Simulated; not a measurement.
## Charge state −1 of V_O (site 1) in Sc2Si2O7 (C2/m)

How does the lattice of Sc2Si2O7 (C2/m) respond to V_O (site 1) at charge −1, and which states lie at the filling edge? The model is a cell of 88 host atoms with 1 O taken out.

Method: plane-wave PAW DFT, PBEsol; relaxation and single points of a defect supercell at fixed charge in a uniform background.

## (1) The starting structure

The cell holds 87 atoms: 16 Sc, 16 Si and 55 O. Cell: a = 10.679 Å, b = 10.679 Å, c = 9.390 Å, α = 97.6°, β = 97.6°, γ = 105.3°. It derives from Sc2Si2O7 (space group C2/m). Nearest the centre at fractional (0.539, 0.698, 0.606): Si80 at 1.64 Å, Sc35 at 2.07 Å, Sc78 at 2.17 Å, O27 at 2.56 Å, O85 at 2.63 Å, O86 at 2.69 Å, O83 at 2.70 Å, O87 at 2.74 Å. The cell carries charge −1.

As a file:

```xyz
87
Lattice="6.4794 -8.4892 -0.0015 6.4794 8.4892 -0.0015 -2.0569 0.0000 9.1623" Properties=species:S:1:pos:R:3 pbc="T T T"
Sc    3.2397    1.6168   -0.0007
Sc    3.2397   -1.6168   -0.0007
Si    1.0461    0.0000    1.8655
Si    4.4048    0.0000    2.7142
O     4.1369   -1.3483    3.6095
O     1.3140   -1.3483    0.9702
O     1.3140    1.3483    0.9702
O     4.1369    1.3483    3.6095
O    -0.5142    0.0000    2.2906
O     3.6212    0.0000    1.2753
O     1.8298    0.0000    3.3044
Sc    2.2112    1.6168    4.5804
Sc    2.2112   -1.6168    4.5804
Si    0.0176    0.0000    6.4466
Si    3.3764    0.0000    7.2953
O     3.1085   -1.3483    8.1906
O     0.2855   -1.3483    5.5514
O     0.2855    1.3483    5.5514
O     3.1085    1.3483    8.1906
O    -1.5427    0.0000    6.8717
O     2.5927    0.0000    5.8564
O     0.8013    0.0000    7.8855
Sc    6.4794    5.8614   -0.0015
Sc    6.4794    2.6279   -0.0015
Si    4.2858    4.2446    1.8647
Si    7.6445    4.2446    2.7135
O     7.3766    2.8964    3.6087
O     4.5537    2.8964    0.9695
O     4.5537    5.5929    0.9695
O     7.3766    5.5929    3.6087
O     2.7255    4.2446    2.2898
O     6.8609    4.2446    1.2745
O     5.0695    4.2446    3.3036
Sc    5.4509    5.8614    4.5797
Sc    5.4509    2.6279    4.5797
Si    3.2573    4.2446    6.4459
Si    6.6161    4.2446    7.2946
O     6.3482    2.8964    8.1899
O     3.5252    2.8964    5.5506
O     3.5252    5.5929    5.5506
O     6.3482    5.5929    8.1899
O     1.6970    4.2446    6.8710
O     5.8324    4.2446    5.8557
O     4.0410    4.2446    7.8848
Sc    6.4794   -2.6279   -0.0015
Sc    6.4794   -5.8614   -0.0015
Si    4.2858   -4.2446    1.8647
Si    7.6445   -4.2446    2.7135
O     7.3766   -5.5929    3.6087
O     4.5537   -5.5929    0.9695
O     4.5537   -2.8964    0.9695
O     7.3766   -2.8964    3.6087
O     2.7255   -4.2446    2.2898
O     6.8609   -4.2446    1.2745
O     5.0695   -4.2446    3.3036
Sc    5.4509   -2.6279    4.5797
Sc    5.4509   -5.8614    4.5797
Si    3.2573   -4.2446    6.4459
Si    6.6161   -4.2446    7.2946
O     6.3482   -5.5929    8.1899
O     3.5252   -5.5929    5.5506
O     3.5252   -2.8964    5.5506
O     6.3482   -2.8964    8.1899
O     1.6970   -4.2446    6.8710
O     5.8324   -4.2446    5.8557
O     4.0410   -4.2446    7.8848
Sc    9.7191    1.6168   -0.0022
Sc    9.7191   -1.6168   -0.0022
Si    7.5255    0.0000    1.8640
Si   10.8842    0.0000    2.7127
O    10.6164   -1.3483    3.6080
O     7.7934   -1.3483    0.9687
O     7.7934    1.3483    0.9687
O    10.6164    1.3483    3.6080
O     5.9652    0.0000    2.2891
O    10.1006    0.0000    1.2738
O     8.3092    0.0000    3.3029
Sc    8.6906    1.6168    4.5789
Sc    8.6906   -1.6168    4.5789
Si    6.4970    0.0000    6.4451
Si    9.8558    0.0000    7.2939
O     9.5879   -1.3483    8.1891
O     6.7649   -1.3483    5.5499
O     9.5879    1.3483    8.1891
O     4.9367    0.0000    6.8702
O     9.0721    0.0000    5.8550
O     7.2807    0.0000    7.8841
```

The host's dielectric constants go in as inputs: principal values (3.42, 3.63, 3.74) for the electrons alone, principal values (9.15, 10.01, 12.25) with the ions, computed on the host (DFPT, PBEsol).

The cell's shortest repeat is 9.4 Å.

The run is spin-polarised, with the moment locked to 1 μB.

## (2) Relaxation, PBEsol

Each atom starts 0.03 Å or so off its site in a random direction. Forces are taken at the zone centre alone. The cell holds 1 electron more than the neutral one, with a uniform background that keeps it neutral on the whole. The electron count is odd, so at least one spin is unpaired; this run locks the moment at 1 μB.

File qm1_M1.relax/input.yaml:

```yaml
crystal:
  lattice:
    - [3.23970323, -4.24461095, -0.00073811]
    - [3.23970323, 4.24461095, -0.00073811]
    - [-1.02847496, 0.0, 4.58114321]
  atoms:
    - { symbol: Sc, position: [0.30955155, 0.69044845, 0.0] }
    - { symbol: Sc, position: [0.69044845, 0.30955155, 0.0] }
    - { symbol: Si, position: [0.22609823, 0.22609823, 0.40727972] }
    - { symbol: Si, position: [0.77390177, 0.77390177, 0.59272028] }
    - { symbol: O, position: [0.92239683, 0.60475754, 0.78813992] }
    - { symbol: O, position: [0.39524246, 0.07760317, 0.21186008] }
    - { symbol: O, position: [0.07760317, 0.39524246, 0.21186008] }
    - { symbol: O, position: [0.60475754, 0.92239683, 0.78813992] }
    - { symbol: O, position: [0.0, 0.0, 0.5] }
    - { symbol: O, position: [0.60309076, 0.60309076, 0.27857104] }
    - { symbol: O, position: [0.39690924, 0.39690924, 0.72142896] }
  supercell: [2, 2, 2]
  defects: [{ vacancy: 83 }]
total_charge: -1
basis:
  ecutwfc: 420
  xc_grid: 2
hamiltonian:
  xc: pbesol
kpoints:
  mp_grid: { grid: [1, 1, 1] }
magnetization:
  spin_polarized: true
  initial_magnetization: 1
  spin_locking: { lock_magnetization: hard }
scf:
  occupations: { method: fixed }
  max_iter: 100
output:
  forces: true
  charged_corrections:
    epsilon: [[3.73, 0.0, 0.05], [0.0, 3.63, 0.0], [0.05, 0.0, 3.43]]
    static_epsilon: [[12.14, 0.0, -0.56], [0.0, 10.01, 0.0], [-0.56, 0.0, 9.26]]
relax:
  f_tol: 0.02
  max_steps: 80
  random_displacement: { amplitude: 0.03, seed: 1103 }
checkpoint:
  write: "../qm1_M1.relax.run"
  compress: false
  write_wavefunctions: true
  write_every: 100000
```

Run with:

```console
$ dft run input.yaml --threads 4 --pin off --max-ram 6594MiB --backend cpu --events-out ev --progress --plain --runs-dir out
```

Numbers of over 12 decimals in the logs are rounded to 6 here.

The program printed:

```text
[... repeated set-up lines and file paths are left out, and long positions are rounded to six places ...]
Engine: dft, aarch64-unknown-linux-gnu
Pseudopotentials: kind: paw
Pseudopotential: Sc, paw, valence charge 11, recommended cutoff 420 eV (normal), Sc.paw
Pseudopotential: Si, paw, valence charge 4, recommended cutoff 420 eV (normal), Si.paw
Pseudopotential: O, paw, valence charge 6, recommended cutoff 420 eV (normal), O.paw
Functional definition: PBEsol
  exchange = pbesol_x
  correlation = pbesol_c
Crystal: 87 atoms, lattice volume = 1007.894 Å³
Basis set: ecut = 420 eV, 19713 PW (Γ), exchange–correlation on 144×144×128 points (8 copies of the dense FFT grid, shifted against one another)
Bands: 373, of which v1, the nominal top of the filled ones, is band 286 counted from 1 (285 counted from 0)
Symmetry: 1 space group operations
k-points: 1
Non-local potential: Sc, projectors of the file, l = 0: 3, l = 1: 2, l = 2: 3, l = 3: 1
Non-local potential: Si, projectors of the file, l = 0: 2, l = 1: 2, l = 2: 2
Non-local potential: O, projectors of the file, l = 0: 2, l = 1: 2, l = 2: 1
PAW form: soft (Blöchl's): semilocal exchange-correlation on the pseudo side does not see the compensation charge
PAW frozen core: Sc, regenerated for the run's functional, and the local potential with it (the file was generated under x = pbe(κ = 0.804, μ = 0.219515), c = pbe(β = 0.066725))
PAW frozen core: Si, regenerated for the run's functional, and the local potential with it (the file was generated under x = pbe(κ = 0.804, μ = 0.219515), c = pbe(β = 0.066725))
PAW frozen core: O, regenerated for the run's functional, and the local potential with it (the file was generated under x = pbe(κ = 0.804, μ = 0.219515), c = pbe(β = 0.066725))
PAW one-centre angular grid: Sc, 590 points (default); XC on 64 Gauss nodes
PAW one-centre angular grid: Si, 110 points (default); XC on 64 Gauss nodes
PAW one-centre angular grid: O, 110 points (default); XC on 64 Gauss nodes
Initial density: superposition of atomic densities (chi_scale 0.1, normalization cell, long waves kept (reshape's long-wave potential 0.24 eV rms))
Starting moments: Σ|m| = 1 μB on 87 of 87 sites
Initial wavefunctions: pseudopotential atomic-orbital guess
Functional: x = pbesol(κ = 0.804, μ = 0.123457), c = pbesol(β = 0.046)
SCF iter   1: F=—  HF=-74728.045049 eV  |F-HF|=—  |Δ(HF+E_count)|=         —  Δρ=4.17e-2 (↑4.17e-2 ↓3.98e-2)  dr2=1.01e2  dr2_m=2.56e-1  M=1.000 μB ∫|m|=1.058 μB  β_m=0.30  ethr=3.10e-3  ⟨swp⟩=4.0  Hψ=2234  notcnv=0  defer=168
preconditioner: auto → Resta (q_TF=auto, 2.482 Å⁻¹)  ε∞=5.7  [insulator: Δε(μ)=0.118 eV  Ē_g=11.330 eV  n_scr=258 (ndim 8)  ℏωp=24.6 eV  f_vac=0.000  ε∞_Penn≈5.7]
spin=Collinear: Resta preconditioning applied to the charge; magnetization (m = ρ↑ − ρ↓) channel mixes plain (no charge-response kernel on spin).
SCF iter   2: F=—  HF=-74710.893332 eV  |F-HF|=—  |Δ(HF+E_count)|=    1.72e1  Δρ=2.67e-2 (↑2.67e-2 ↓2.60e-2)  dr2=4.33e1  dr2_m=6.20e-2  M=1.000 μB ∫|m|=1.036 μB  β_m=0.51  ethr=3.10e-3  ⟨swp⟩=3.0  Hψ=1322  notcnv=0  defer=167
SCF iter   3: F=—  HF=-74701.338129 eV  |F-HF|=—  |Δ(HF+E_count)|=    9.56e0  Δρ=2.23e-2 (↑2.23e-2 ↓1.08e-2)  dr2=1.74e1  dr2_m=6.45e-1  M=1.000 μB ∫|m|=1.200 μB  β_m=0.47  ethr=3.10e-3  ⟨swp⟩=3.5  Hψ=1630  notcnv=0  defer=170
SCF iter   4: F=—  HF=-74699.361806 eV  |F-HF|=—  |Δ(HF+E_count)|=    1.98e0  Δρ=1.01e-2 (↑1.01e-2 ↓5.76e-3)  dr2=3.17e0  dr2_m=1.38e-1  M=1.000 μB ∫|m|=1.096 μB  β_m=0.51  ethr=3.05e-3  ⟨swp⟩=3.5  Hψ=1916  notcnv=0  defer=170
SCF iter   5: F=—  HF=-74699.300681 eV  |F-HF|=—  |Δ(HF+E_count)|=   6.11e-2  Δρ=6.13e-3 (↑6.13e-3 ↓3.17e-3)  dr2=1.15e0  dr2_m=5.87e-2  M=1.000 μB ∫|m|=1.117 μB  β_m=0.52  ethr=5.54e-4  ⟨swp⟩=4.5  Hψ=1615  notcnv=0  defer=171
SCF iter   6: F=—  HF=-74699.235840 eV  |F-HF|=—  |Δ(HF+E_count)|=   6.48e-2  Δρ=3.70e-3 (↑3.70e-3 ↓1.67e-3)  dr2=4.22e-1  dr2_m=2.33e-2  M=1.000 μB ∫|m|=1.130 μB  β_m=0.63  ethr=2.02e-4  ⟨swp⟩=5.0  Hψ=1156  notcnv=0  defer=171
SCF iter   7: F=—  HF=-74699.226002 eV  |F-HF|=—  |Δ(HF+E_count)|=   9.84e-3  Δρ=2.11e-3 (↑2.11e-3 ↓6.81e-4)  dr2=1.30e-1  dr2_m=8.58e-3  M=1.000 μB ∫|m|=1.143 μB  β_m=0.77  ethr=7.39e-5  ⟨swp⟩=3.5  Hψ=997  notcnv=0  defer=171
SCF iter   8: F=—  HF=-74699.226682 eV  |F-HF|=—  |Δ(HF+E_count)|=   6.80e-4  Δρ=7.92e-4 (↑7.92e-4 ↓3.61e-4)  dr2=1.35e-2  dr2_m=1.12e-3  M=1.000 μB ∫|m|=1.149 μB  β_m=0.79  ethr=2.27e-5  ⟨swp⟩=5.0  Hψ=1164  notcnv=0  defer=171
SCF iter   9: F=—  HF=-74699.228226 eV  |F-HF|=—  |Δ(HF+E_count)|=   1.54e-3  Δρ=2.84e-4 (↑2.84e-4 ↓1.73e-4)  dr2=1.62e-3  dr2_m=1.25e-4  M=1.000 μB ∫|m|=1.150 μB  β_m=0.81  ethr=2.36e-6  ⟨swp⟩=3.5  Hψ=1253  notcnv=0  defer=171
SCF iter  10: F=—  HF=-74699.230429 eV  |F-HF|=—  |Δ(HF+E_count)|=   2.20e-3  Δρ=1.86e-4 (↑1.86e-4 ↓7.53e-5)  dr2=9.84e-4  dr2_m=6.13e-5  M=1.000 μB ∫|m|=1.149 μB  β_m=0.81  ethr=2.83e-7  ⟨swp⟩=2.0  Hψ=1321  notcnv=0  defer=171
SCF iter  11: F=—  HF=-74699.230394 eV  |F-HF|=—  |Δ(HF+E_count)|=   3.51e-5  Δρ=7.98e-5 (↑7.98e-5 ↓4.78e-5)  dr2=1.93e-4  dr2_m=9.01e-6  M=1.000 μB ∫|m|=1.149 μB  β_m=0.72  ethr=1.72e-7  ⟨swp⟩=3.0  Hψ=1028  notcnv=0  defer=171
SCF iter  12: F=—  HF=-74699.230382 eV  |F-HF|=—  |Δ(HF+E_count)|=   1.18e-5  Δρ=2.77e-5 (↑2.77e-5 ↓1.52e-5)  dr2=2.45e-5  dr2_m=1.21e-6  M=1.000 μB ∫|m|=1.149 μB  β_m=0.73  ethr=3.39e-8  ⟨swp⟩=2.0  Hψ=994  notcnv=0  defer=171
SCF iter  13: F=—  HF=-74699.230386 eV  |F-HF|=—  |Δ(HF+E_count)|=   3.50e-6  Δρ=1.14e-5 (↑1.14e-5 ↓7.06e-6)  dr2=5.18e-6  dr2_m=1.67e-7  M=1.000 μB ∫|m|=1.149 μB  β_m=0.77  ethr=1.75e-9  ⟨swp⟩=4.0  Hψ=1899  notcnv=0
SCF iter  14: F=-74699.230387 eV  HF=-74699.230387 eV  |F-HF|=3.22e-8  |Δ(HF+E_count)|=   1.03e-6  Δρ=3.62e-6 (↑3.62e-6 ↓2.81e-6)  dr2=5.94e-7  dr2_m=1.53e-8  M=1.000 μB ∫|m|=1.149 μB  ethr=9.08e-10  ⟨swp⟩=3.0  Hψ=1328  notcnv=0
SCF 1 converged in 14 iterations: F = -74699.230387 eV  dr2 = 5.94e-7
  greatest PAW one-centre occupation: 0.998 electrons in one spin orbital (limit 2), on the Sc atom at site 0 (counted from 0), in its partial waves of l = 0
relax step   1: F+E_penalty+E_count = -74699.23038651 eV  Δ(F+E_penalty+E_count) = +0.000e0 eV  max|allowed force component| = 3.016e0 eV/Å  Δτ_max = 0.0000 Å  (14 SCF iters, dr2 threshold 1.00e-5 eV, accepted)
[... the SCF cycles and remarks between the steps are left out from here to the last step ...]
relax step   2: F+E_penalty+E_count = -74700.05934197 eV  Δ(F+E_penalty+E_count) = -8.290e-1 eV  max|allowed force component| = 1.487e0 eV/Å  Δτ_max = 0.1900 Å  (7 SCF iters, dr2 threshold 1.00e-4 eV, accepted)
relax step   3: F+E_penalty+E_count = -74700.49519326 eV  Δ(F+E_penalty+E_count) = -4.359e-1 eV  max|allowed force component| = 2.434e-1 eV/Å  Δτ_max = 0.1124 Å  (7 SCF iters, dr2 threshold 1.00e-4 eV, accepted)
relax step   4: F+E_penalty+E_count = -74700.38946484 eV  Δ(F+E_penalty+E_count) = +1.057e-1 eV  max|allowed force component| = 5.833e-1 eV/Å  Δτ_max = 0.1469 Å  (9 SCF iters, dr2 threshold 3.70e-6 eV, rejected (line search))
relax step   5: F+E_penalty+E_count = -74700.51271002 eV  Δ(F+E_penalty+E_count) = -1.752e-2 eV  max|allowed force component| = 3.095e-2 eV/Å  Δτ_max = 0.0366 Å  (11 SCF iters, accepted)
relax step   6: F+E_penalty+E_count = -74700.51363345 eV  Δ(F+E_penalty+E_count) = -9.234e-4 eV  max|allowed force component| = 2.314e-2 eV/Å  Δτ_max = 0.0157 Å  (7 SCF iters, accepted)
SCF iter   1: F=—  HF=-74700.512199 eV  |F-HF|=—  |Δ(HF+E_count)|=         —  Δρ=3.04e-4 (↑3.04e-4 ↓2.88e-4)  dr2=2.35e-3  dr2_m=2.60e-5  M=1.000 μB ∫|m|=1.145 μB  β_m=0.30  ethr=4.06e-6  ⟨swp⟩=5.0  Hψ=1685  notcnv=0  defer=171
SCF iter   2: F=—  HF=-74700.511926 eV  |F-HF|=—  |Δ(HF+E_count)|=   2.74e-4  Δρ=2.10e-4 (↑2.09e-4 ↓2.10e-4)  dr2=1.10e-3  dr2_m=1.66e-6  M=1.000 μB ∫|m|=1.145 μB  β_m=0.56  ethr=4.12e-7  ⟨swp⟩=1.0  Hψ=764  notcnv=0  defer=171
SCF iter   3: F=—  HF=-74700.511762 eV  |F-HF|=—  |Δ(HF+E_count)|=   1.64e-4  Δρ=1.86e-4 (↑1.86e-4 ↓6.67e-5)  dr2=1.01e-3  dr2_m=6.12e-5  M=1.000 μB ∫|m|=1.145 μB  β_m=0.48  ethr=1.92e-7  ⟨swp⟩=2.0  Hψ=1130  notcnv=0  defer=164
SCF iter   4: F=—  HF=-74700.511694 eV  |F-HF|=—  |Δ(HF+E_count)|=   6.84e-5  Δρ=2.44e-5 (↑2.44e-5 ↓2.04e-5)  dr2=1.78e-5  dr2_m=4.11e-7  M=1.000 μB ∫|m|=1.145 μB  β_m=0.53  ethr=1.77e-7  ⟨swp⟩=2.0  Hψ=1129  notcnv=0  defer=164
SCF iter   5: F=—  HF=-74700.513583 eV  |F-HF|=—  |Δ(HF+E_count)|=   1.89e-3  Δρ=1.04e-5 (↑1.04e-5 ↓1.03e-5)  dr2=2.98e-6  dr2_m=9.90e-9  M=1.000 μB ∫|m|=1.145 μB  β_m=0.67  ethr=3.11e-9  ⟨swp⟩=2.0  Hψ=984  notcnv=0  defer=161
SCF iter   6: F=—  HF=-74700.513584 eV  |F-HF|=—  |Δ(HF+E_count)|=   1.26e-6  Δρ=3.41e-6 (↑3.41e-6 ↓3.29e-6)  dr2=4.04e-7  dr2_m=1.99e-9  M=1.000 μB ∫|m|=1.145 μB  β_m=0.70  ethr=5.22e-10  ⟨swp⟩=2.0  Hψ=1014  notcnv=0  defer=161
SCF iter   7: F=-74700.513584 eV  HF=-74700.513584 eV  |F-HF|=2.02e-8  |Δ(HF+E_count)|=   1.86e-7  Δρ=1.18e-6 (↑1.18e-6 ↓1.08e-6)  dr2=5.16e-8  dr2_m=4.17e-10  M=1.000 μB ∫|m|=1.145 μB  ethr=1.75e-11  ⟨swp⟩=4.0  Hψ=1809  notcnv=0
SCF 7 converged in 7 iterations: F = -74700.513584 eV  dr2 = 5.16e-8
relax step   7: F+E_penalty+E_count = -74700.51358414 eV  Δ(F+E_penalty+E_count) = +4.931e-5 eV  max|allowed force component| = 1.905e-2 eV/Å  Δτ_max = 0.0225 Å  (7 SCF iters, accepted)
NSCF: frozen V_eff on 1 k-points
the band table was solved once a step of the walk had ended and its energy, with any forces and stress, was formed, with the checks that follow a solve (3263 applications of the Hamiltonian). They found nothing against the state; [...]
SCF converged after 7 iterations
Stability checked in part: among states of this total moment the steps that led to this state did not find it unstable. No probe was made; neither looks for a lower state of another moment (fixed_total_moment; see scf.lower_state_search)
Magnetization: 1.0000 μB (286.0000 up, 285.0000 down)
Absolute magnetization: 1.1436 μB (∫|ρ↑−ρ↓|, with the PAW one-centre terms)
Spin contamination: 0.0006 ħ² per cell (⟨S²⟩ above its minimum at these occupations)
Per-site moments (μB) at R_I (Å): [(0.029817, 0.856712), (0.026857, 0.854885), (0.000405675, 0.667474), [... 84 left out ...]
Free energy (F): -74700.513584 eV
Harris-Foulkes:  -74700.513584 eV  (|F-HF|=2.02e-8)
Internal energy: -74700.513584 eV  (E = F + TS)
E sigma→0 (E₀):  -74700.513584 eV
Fermi energy:    10.463069 (↑ 10.463069, ↓ 7.741589) eV
--- Per-component energies (eV) ---
  E_band       = -3280.097238
  E_kinetic    = 14681.016105
  E_local      = -36129.359720  (includes V_loc(G=0)·N_el)
  E_nonlocal   = 4320.630395
  E_hartree    = 12877.164802
  E_xc         = -6608.528409
  E_vxc        = -8045.564367  (∫ρ·V_xc dr)
  E_paw        = -31286.560765  (= ΣΔE_a)
  E_vpaw       = -3861.288336  (= ΣTr[D̂ρ^β])
  E_aug_tail   = 0.139217  (compensation charges beyond the density's cutoff)
  E_ewald      = -32559.525415
  E_core_change = 4.510206  (= ΣΔE_core)
  E_smearing   = -0.000000  (= −TS)
  E_closure    = -0.000000  (closes the sum)
  E_deformation_potential = -15.982812  (in the stress; not in F)
  Σ components = -74700.513584   (vs F -74700.513584, Δ=0.00e0)
--- Forces (eV/Å), atoms counted from 1 ---
  atom   1  Sc     0.00158605    -0.00309251     0.00086206
  atom   2  Sc    -0.00325600    -0.00062369    -0.00195352
  [... 24 atoms left out ...]
  atom  27  O      0.00239080    -0.00353134     0.00726784
  [... 7 atoms left out ...]
  atom  35  Sc    -0.00760438    -0.01475319    -0.00399526
  [... 7 atoms left out ...]
  atom  43  O      0.00277498    -0.00689201     0.00350797
  [... 33 atoms left out ...]
  atom  77  O     -0.00309186     0.00861187     0.00222642
  atom  78  Sc     0.01381787     0.00305958    -0.00637337
  [... 1 atom left out ...]
  atom  80  Si    -0.00692949    -0.00537456     0.00475492
  [... 2 atoms left out ...]
  atom  83  O     -0.00881156     0.01853771     0.00448059
  [... 1 atom left out ...]
  atom  85  O      0.00266333     0.00956908     0.00467320
  atom  86  O     -0.01095716     0.00245861    -0.00669286
  atom  87  O     -0.00515013     0.00427145    -0.00789621
  max |Σ_I F_I| component: 2.23e-5 eV/Å
--- Charged-cell corrections in eV (Makov–Payne, q = -1.000 e, ε = [[12.140, 0.000, -0.560], [0.000, 10.010, 0.000], [-0.560, 0.000, 9.260]]) ---
  F (periodic)     = -74700.513584  (uncorrected; the corrections below are reported, never added to it)
  E_corr1          = +0.197349  (monopole, q²α_M/2ε̄L, of the cell on which ε is isotropic)
  F Makov-Payne    = -74700.316235  (F + E_corr1; no measured alignment; for a localised charge, not one spread in a band: unchecked)
  no potential alignment in this run, which stands beside a crystal: run the host's input off dft write-host-input, and read the two finished runs by dft place-levels (neither reads a slab, a wire or a sheet, whose cell leaves a vacuum)
--- Band table (eV) ---
  k-point 0 ↑: bands = ["-41.0434", "-40.9761", "-40.9686", "-40.9683", [... 365 left out ...] "14.4061", "14.4683", "14.5159", "14.6817"]
  k-point 0 ↓: bands = ["-41.0084", "-40.9323", "-40.9304", "-40.9265", [... 365 left out ...] "14.4238", "14.4869", "14.5418", "14.6986"]
--- Relaxed structure (7 steps of the walk, 6 accepted, 0 SCFs on fresh bases) ---
  F+E_penalty+E_count = -74700.51358414 eV   max|allowed force component| = 1.905e-2 eV/Å
  atoms:
    - { symbol: Sc, position: [0.155660, 0.345090, -0.000153] }
    - { symbol: Sc, position: [0.344618, 0.154695, -0.000531] }
    [... 24 atoms left out ...]
    - { symbol: O, position: [0.462886, 0.798310, 0.402781] }
    [... 7 atoms left out ...]
    - { symbol: Sc, position: [0.342890, 0.651766, 0.501731] }
    [... 7 atoms left out ...]
    - { symbol: O, position: [0.302537, 0.800764, 0.641416] }
    [... 33 atoms left out ...]
    - { symbol: O, position: [0.697951, 0.698462, 0.359510] }
    - { symbol: Sc, position: [0.661585, 0.850916, 0.494600] }
    [... 1 atom left out ...]
    - { symbol: Si, position: [0.600509, 0.623766, 0.689370] }
    [... 2 atoms left out ...]
    - { symbol: O, position: [0.693795, 0.543345, 0.602227] }
    [... 1 atom left out ...]
    - { symbol: O, position: [0.503125, 0.501149, 0.751224] }
    - { symbol: O, position: [0.799661, 0.805811, 0.637696] }
    - { symbol: O, position: [0.695025, 0.701810, 0.854244] }
```

Run time: 2.2 min. Hardware: 4 threads of Arm Neoverse V2, shared host; peak memory 2.3 GiB; 8.7 min of CPU time.

Step by step:

```tsv
step	energy less that of the first step (eV)	largest force component (eV/Å)
1	0.0000	3.0159
2	-0.8290	1.4869
3	-1.2648	0.2434
4	-1.1591	0.5833
5	-1.2823	0.0309
6	-1.2832	0.0231
7	-1.2832	0.0190
```

Relaxation step 4 was tried and not accepted.

The atoms that moved most (Å, from the sites as typed, ahead of the random displacement, the mean shift of all atoms taken out):

```tsv
atom	dx	dy	dz	length
Si80	0.016	0.197	-0.132	0.238
O53	-0.005	-0.128	0.069	0.145
Sc78	0.091	-0.010	-0.051	0.105
O27	-0.035	-0.049	0.078	0.099
O87	0.012	0.057	-0.061	0.084
O83	0.011	0.071	-0.036	0.080
Sc68	-0.017	0.038	-0.068	0.079
Si26	-0.016	-0.054	0.045	0.072
```

The largest force component ends at 0.0190 eV/Å, within the tolerance of 0.02 eV/Å. The energy fell by 1.28 eV, counted from the randomly displaced start.

The atoms nearest to the centre after the run:

```tsv
atom	distance (Å)
Si80	1.404
Sc35	2.089
Sc78	2.276
O27	2.459
O85	2.624
O83	2.626
O87	2.668
O86	2.678
```

(Continued in part 2 of 2.)

[Logs are printed without paths, hosts, clocks, repeated set-up lines and the standing remarks that a program may print on its own settings, such as how far it seeks lower states.]

[Hosts, paths, dates, database ids (printed as entryN), source tags and the programs' standing remarks are cut or masked in the printed files.]

[A defect's name tells the site on which it was built; relaxed atoms can leave that site.]

[For some hosts the program warned that the k-mesh of the response run may be too coarse for force constants and the static dielectric constant; such warnings are not shown here.]
